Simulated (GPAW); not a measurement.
## Energy-loss spectra of RbNbF3 (model structure) at finite momentum

What would EELS show for RbNbF3 (model structure) at finite q? The structure is a model built here, which may or may not match a known phase. It was built so: All V replaced by Nb in the Pm-3m structure of RbVF3. The cell given below was relaxed beforehand with the unnamed code.

Main program and level: GPAW 26.7.0; DFT, RPBE, plane-wave PAW (GPAW data sets), scalar-relativistic, RPA, finite momentum transfer.

## 1. Starting point

Symmetry: Pm-3m, No. 221, cubic system. The conventional cell has a = 4.446 Å, b = 4.446 Å, c = 4.446 Å, α = 90.00°, β = 90.00°, γ = 90.00°. Nearest to Nb lie 6 F at 2.22 Å. Rb has 12 F at 3.14 Å nearest. F has 2 Nb at 2.22 Å and 4 Rb at 3.14 Å nearest. All V replaced by Nb in the Pm-3m structure of RbVF3. Farther neighbours and most contacts between anions are not listed.

Structure file:

```xyz
5
Lattice="4.4459 0.0000 0.0000 0.0000 4.4459 0.0000 0.0000 0.0000 4.4459" Properties=species:S:1:pos:R:3 pbc="T T T"
Nb    2.2229    2.2229    2.2229
Rb    0.0000    4.4459    0.0000
F     2.2229    0.0000    2.2229
F     4.4459    2.2229    2.2229
F     2.2229    2.2229    0.0000
```

## 2. Bands for the response

The response needs many more empty bands than the density does.

This step: DFT, RPBE, plane-wave PAW (GPAW data sets), scalar-relativistic, bands at fixed density (GPAW 26.7.0).

Contents of nscf.py:

```python
from ase.dft.bandgap import bandgap
from gpaw import GPAW, FermiDirac

calc = GPAW('gs.gpw').fixed_density(kpts={'size': (8, 8, 8), 'gamma': True}, nbands=52, convergence={'bands': 46},
                                    occupations=FermiDirac(0.05), txt='nscf.txt')
print('gap (eV)', bandgap(calc, output=None)[0])
print('direct gap (eV)', bandgap(calc, direct=True, output=None)[0])
calc.write('full.gpw', mode='all')
```

The run is started by

```bash
OMP_NUM_THREADS=1 python nscf.py
```

The log of the run:

```text
Diagonalizing LCAO Hamiltonian
Converting LCAO to pw mode
convergence criteria:
- Maximum integral of absolute [eigenst]ate change: 4e-08 eV^2 / valence electron
maximum number of iterations: 150

SCF iterations
|iter     |      energy | eigst |  dens |
|iter:   1||             | +2.93 |       |
|iter:   2||             | +1.74 |       |
|iter:   3||             | +0.65 |       |
[...]
|iter:  10||             | -6.67 |       |
|iter:  11||             | -7.33 |       |
|iter:  12||             | -7.97c|       |
SCF steps: 12
  __  _  _
 | _ |_)|_||  |
 |__||  | ||/\| - 26.7.0

Versions:
  Python: 3.12.14
  ASE:    3.29.0
  Numpy:  2.5.5
  Scipy:  1.18.1
  Libxc:  7.0.0

Input parameters:
  mode=PW(ecut=400.0),
  convergence={'bands': 46},
  gpts=array([21, 21, 21]),
  kpts=MonkhorstPack(size=(8, 8, 8), gamma=True),
  maxiter=150,
  nbands=52,
  occupations=Occupations(name='fermi-dirac', width=0.05, fixmagmom=False),
  parallel={},
  xc=XC(name='RPBE')

--- standard output ---
gap (eV) 0.0
direct gap (eV) 0.0
```

The job ended after 67 s (1 thread of Arm Neoverse V1, shared host; peak memory 0.21 GiB).

## 3. Loss at finite momentum

At finite momentum transfer the loss function −Im 1/ε shows plasmons and single-particle transitions.

This step: DFT, RPBE, plane-wave PAW (GPAW data sets), scalar-relativistic, RPA, finite momentum transfer (GPAW 26.7.0).

Contents of eels.py:

```python
import numpy as np
from gpaw.response.df import DielectricFunction

df = DielectricFunction('full.gpw', frequencies={'type': 'nonlinear', 'domega0': 0.03, 'omega2': 8},
                        ecut=30,
                        eta=0.15,
                        nbands=46,
                        txt='df.txt')
for i, q_c in enumerate([[0.1250000000, 0.1250000000, 0.0000000000], [0.3750000000, 0.3750000000, 0.0000000000], [0.5000000000, 0.5000000000, 0.0000000000], [0.7500000000, 0.7500000000, 0.0000000000], [1.0000000000, 1.0000000000, 0.0000000000]]):
    df.get_eels_spectrum(xc='RPA', q_c=np.array(q_c), filename=f'eels_{i}.csv')
```

The run is started by

```bash
OMP_NUM_THREADS=1 python eels.py
```

The log of the run:

```text
Using integrator: PointIntegrator
NonLinearFrequencyDescriptor(from 0.000 to 75.754 eV, 514 points)
Nonperiodic BCs:  [False False False]
Using integrator: PointIntegrator
NonLinearFrequencyDescriptor(from 0.000 to 75.754 eV, 514 points)
Nonperiodic BCs:  [False False False]
Using integrator: PointIntegrator

Calculating chi0 body with:
    Ground state adapter containing:
    Number of spins: 1
    Number of kpoints: 512
    Number of irreducible kpoints: 35
    Number of completely occupied states: 20
    Number of partially occupied states: 24

    Linear response parametrization:
    q_c: [0.125, 0.125, 0.0]
    Number of frequency points: 514
    Planewave cutoff: 30.0
    Number of bands: 46
    Number of planewaves: 29
    Broadening (eta): 0.15

Integrating chi0 body.

Symmetries of q_c:
    Direct symmetries (Uq -> q): 4
    Indirect symmetries (TUq -> q): 0
In total 4 allowed symmetries.

180 groups of equivalent kpoints. 64.84375% reduction.

Integral kind: spectral function
```

The job ended after 92 s (1 thread; peak memory 0.29 GiB).

Read-outs, printed or worked out from the files:

| Quantity | Value |
| --- | --- |
| centre of weight of the strongest loss peak in the window | 2.161 eV |

The loss function −Im 1/ε(q,E) has structure finer than the step of the table below, so its rows give means over 1 eV, whole bins alone (the curve runs from 0 to 17.8 eV). Peaks (eV: height): q = 0.25 Å⁻¹ 2.1: 1.66, 12.0: 0.654; q = 0.75 Å⁻¹ 2.4: 0.824, 12.6: 0.610; q = 1.00 Å⁻¹ 2.4: 0.490, 12.3: 0.483; q = 1.50 Å⁻¹ 2.2: 0.145, 13.7: 0.355.

The momentum lies along (0.71, 0.71, 0.00); shown as far as the bands summed reach, 18 eV; sum at mesh points, not converged in k. Loss function −Im 1/ε(q,E) against energy loss; means over each step:

```tsv
energy loss (eV)	q = 0.25 Å⁻¹	q = 0.75 Å⁻¹	q = 1.00 Å⁻¹	q = 1.50 Å⁻¹
1	0.0512	0.0241	0.0225	0.0304
2	0.830	0.305	0.172	0.0961
3	0.183	0.183	0.127	0.0437
4	0.0646	0.0784	0.0687	0.0353
5	0.0861	0.0753	0.0561	0.0218
6	0.188	0.103	0.0666	0.0229
7	0.0844	0.0744	0.0600	0.0356
8	0.132	0.133	0.125	0.0935
9	0.150	0.109	0.106	0.106
10	0.314	0.150	0.131	0.114
11	0.475	0.289	0.205	0.145
12	0.621	0.516	0.399	0.222
13	0.417	0.499	0.448	0.271
14	0.418	0.429	0.396	0.329
15	0.396	0.355	0.335	0.274
16	0.434	0.388	0.355	0.275
17	0.445	0.406	0.386	0.324
```

## 4. Outcome

| Quantity | Value |
| --- | --- |
| centre of weight of the strongest loss peak in the window (loss at finite momentum, q = 0.25 per Å) | 2.16 eV |

At q = 0.25 Å⁻¹ the loss function has distinct maxima near 2.1 eV, 6.0 eV, 10.7 eV and 12.0 eV. Heights and fine structure depend on the k-mesh and the broadening typed. The run has no spin polarisation; a magnetic or correlated state could open a gap and remove the low-energy features. The window ends at 18 eV, and stronger loss can lie above it. 

[Machine, clock and banner lines and Python warnings are left out of the logs.]

[Logs are printed without paths, hosts, clocks, repeated set-up lines and the standing remarks that a program may print on its own settings, such as how far it seeks lower states.]

[Hosts, paths, dates, database ids (printed as entryN), source tags and the programs' standing remarks are cut or masked in the printed files.]
